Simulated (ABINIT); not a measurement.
LiF (Griceite), treated twice.

Symmetry: Fm-3m, No. 225, cubic system. Conventional cell: a = 4.028 Å, b = 4.028 Å, c = 4.028 Å, α = 90.00°, β = 90.00°, γ = 90.00°. Nearest to Li lie 6 F at 2.01 Å. F has 6 Li at 2.01 Å nearest. Farther neighbours and most contacts between anions are not listed.

```cif
data_structure
_symmetry_space_group_name_H-M 'P 1'
_symmetry_Int_Tables_number 1
_cell_length_a 2.8482
_cell_length_b 2.8482
_cell_length_c 2.8482
_cell_angle_alpha 60.000
_cell_angle_beta 60.000
_cell_angle_gamma 60.000
_cell_volume 16.34
loop_
_atom_site_label
_atom_site_type_symbol
_atom_site_fract_x
_atom_site_fract_y
_atom_site_fract_z
_atom_site_occupancy
Li1 Li 0.00000 0.00000 0.00000 1
F2 F 0.50000 0.50000 0.50000 1
```

The cell and positions come from the Crystallography Open Database and are kept as given unless a step says otherwise.

The first (ABINIT, G0W0 on PBE, norm-conserving files, 6×6×6 mesh, 80 bands, screening to 217.7 eV, Godby-Needs plasmon pole) moved the gap on the mesh from 9.11 eV to 13.32 eV.

Q: What gap does the second give (ABINIT, QSGW on PBE, norm-conserving files, 6×6×6 mesh, 80 bands, screening to 217.7 eV, Godby-Needs plasmon pole, carried to self-consistency)?

15.29 eV, that is +1.97 eV from the first. Updating levels and orbitals weakens the screening, and without vertex terms the gap overshoots.

In the updated screening the q = 0 part is built from Kohn-Sham bands under a rigid shift, the other q from the quasiparticle levels.

Wall times in the study that this comes from, which may hold more runs than are used here (ABINIT, PBE, LiF, 2 atoms, cutoff 36 Ha), all on 4 MPI ranks of Intel Xeon Platinum 8175M at 2.50GHz (Skylake/Cascade Lake), shared host:

| run | k-mesh | bands | screening cutoff | frequencies | runs | wall time |
| --- | --- | --- | --- | --- | --- | --- |
| SCF | 8×8×8 | – | – | – | 1 | 7.8 s |
| states at fixed density | 6×6×6 | 88 | – | – | 1 | 10 s |
| screening | 6×6×6 | 80 | 8 Ha | plasmon pole | 1 | 84 s |
| G0W0 self-energy | 6×6×6 | 80 | 8 Ha | plasmon pole | 1 | 6.6 s |
| QSGW self-energy, one cycle | 6×6×6 | 80 | 8 Ha | plasmon pole | 9 | 11 min each |
| screening, one cycle | 6×6×6 | 80 | 8 Ha | plasmon pole | 16 | 4.9 to 84 s each |

Each time is that of one step. Some steps read the files of earlier runs, which need not all be listed here.

[Paths, hosts, dates, memory and timing lines, banners, echoed tables and standing remarks are left out of the program output.]

[Logs are printed without paths, hosts, clocks, repeated set-up lines and the standing remarks that a program may print on its own settings, such as how far it seeks lower states.]

[Runs of the session that timed out or met a known fault of the program may be left out.]

[Hosts, paths, dates, database ids (printed as entryN), source tags and the programs' standing remarks are cut or masked in the printed files.]

[G0W0 gaps are taken among the corrected bands and points alone; a level outside them can change the order at an edge.]

[Where the unnamed code stands beside ABINIT at settings called matched, ABINIT's density can come from a denser mesh and the files from another edition; pairs whose starting gaps differed by over 0.03 eV were left out, so agreement reads better than it is.]
